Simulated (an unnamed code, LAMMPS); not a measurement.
# Gap against volume in amorphous 64SiO2-25Y2O3-11Al2O3 (mol %) (164 atoms)

Density of this cell: 3.68 g/cm³. The cell holds 164 atoms: 28 Si, 22 Y, 10 Al and 104 O. Its edges and angles: a = 12.938 Å, b = 12.264 Å, c = 13.323 Å, α = 88.0°, β = 89.8°, γ = 90.5°. The starting structure: 164 atoms (28 Si, 22 Er, 10 Al, 104 O) placed at random at 4.5 g/cm³, melted at 5000 K for 10 ps at fixed volume with the Morse and Coulomb pair potential with partial charges (Pedone, Malavasi, Menziani, Cormack and Segre, J. Phys. Chem. B 110, 11780 (2006)). Quenched from 5000 K to 300 K at 10 K/ps and fixed volume, held 10 ps at zero pressure, then minimised at fixed cell. Then Er was replaced by Y and the cell scaled by 1.01 (the potential has no terms for the new elements, so the cell is a start for a DFT relaxation).

Calculated with the unnamed code: Kohn-Sham DFT, LDA, PAW (set soft_1), plane waves; cutoff 420 eV, Γ point, fixed occupations. The relaxed cell was scaled evenly and the atoms were relaxed at each volume. The gap is that between the highest filled and the lowest empty Kohn-Sham level on the run's k-points.

| volume (Å³/atom) | gap (eV) |
| --- | --- |
| 12.108 | 4.007 |
| 12.494 | ? |
| 12.881 | 3.904 |
| 13.267 | 3.838 |
| 13.654 | 3.739 |

Task: Fit a straight line in ln V to the rows given and interpolate to the withheld row.

**Working.**

A volume deformation potential makes the spacing linear in u = ln(V/V0), with V0 = 12.881 Å³ the relaxed volume; v is the spacing.

| u = ln(V/V0) | v (eV) |
| --- | --- |
| -0.0618750 | 4.0066 |
| 0 | 3.9044 |
| 0.0295587 | 3.8385 |
| 0.0582683 | 3.7386 |

With n = 4: mean u = 0.00648799, mean v = 3.87202, Σ(u − ū)² = 0.0079291, Σ(u − ū)(v − v̄) = -0.017092. Slope b = -0.017092 / 0.0079291 = -2.1556; intercept a = v̄ − b ū = 3.8860.

At the withheld volume u = -0.03046, and v = a + b u.

Prediction at 12.494: 3.952 eV. The run gave 3.982 eV, so the fit is low by 0.030 eV (0.76 % of the value).

The slope, -2.16 eV, says that the spacing narrows on expansion. Among the rows given, the largest miss of the fit is at 13.654, by 0.022 eV (8.1 % of the range of the table).

Limits: The table spans 12 % in volume, wide for a linear law. Local or semilocal functionals tend to put gaps under measured ones. Only the Γ point is sampled. Atoms move by up to 1.2 Å in these relaxations, so the structure changes along the series. Defect or tail levels can set the spacing of a disordered cell.

Wall times in the study that this comes from, which may hold more runs than are used here (unnamed code, LDA, Y11Al5Si14O52, 164 atoms, k-mesh 1×1×1, cutoff 420 eV), all on 4 threads of Intel Xeon 6975P-C (Granite Rapids), shared host:

| run | runs | wall time |
| --- | --- | --- |
| SCF and DOS | 1 | 38 s |
| relaxation of atoms | 4 | 2.7 to 7.7 min each |

[Hosts, paths, dates, database ids (printed as entryN), source tags and the programs' standing remarks are cut or masked in the printed files.]
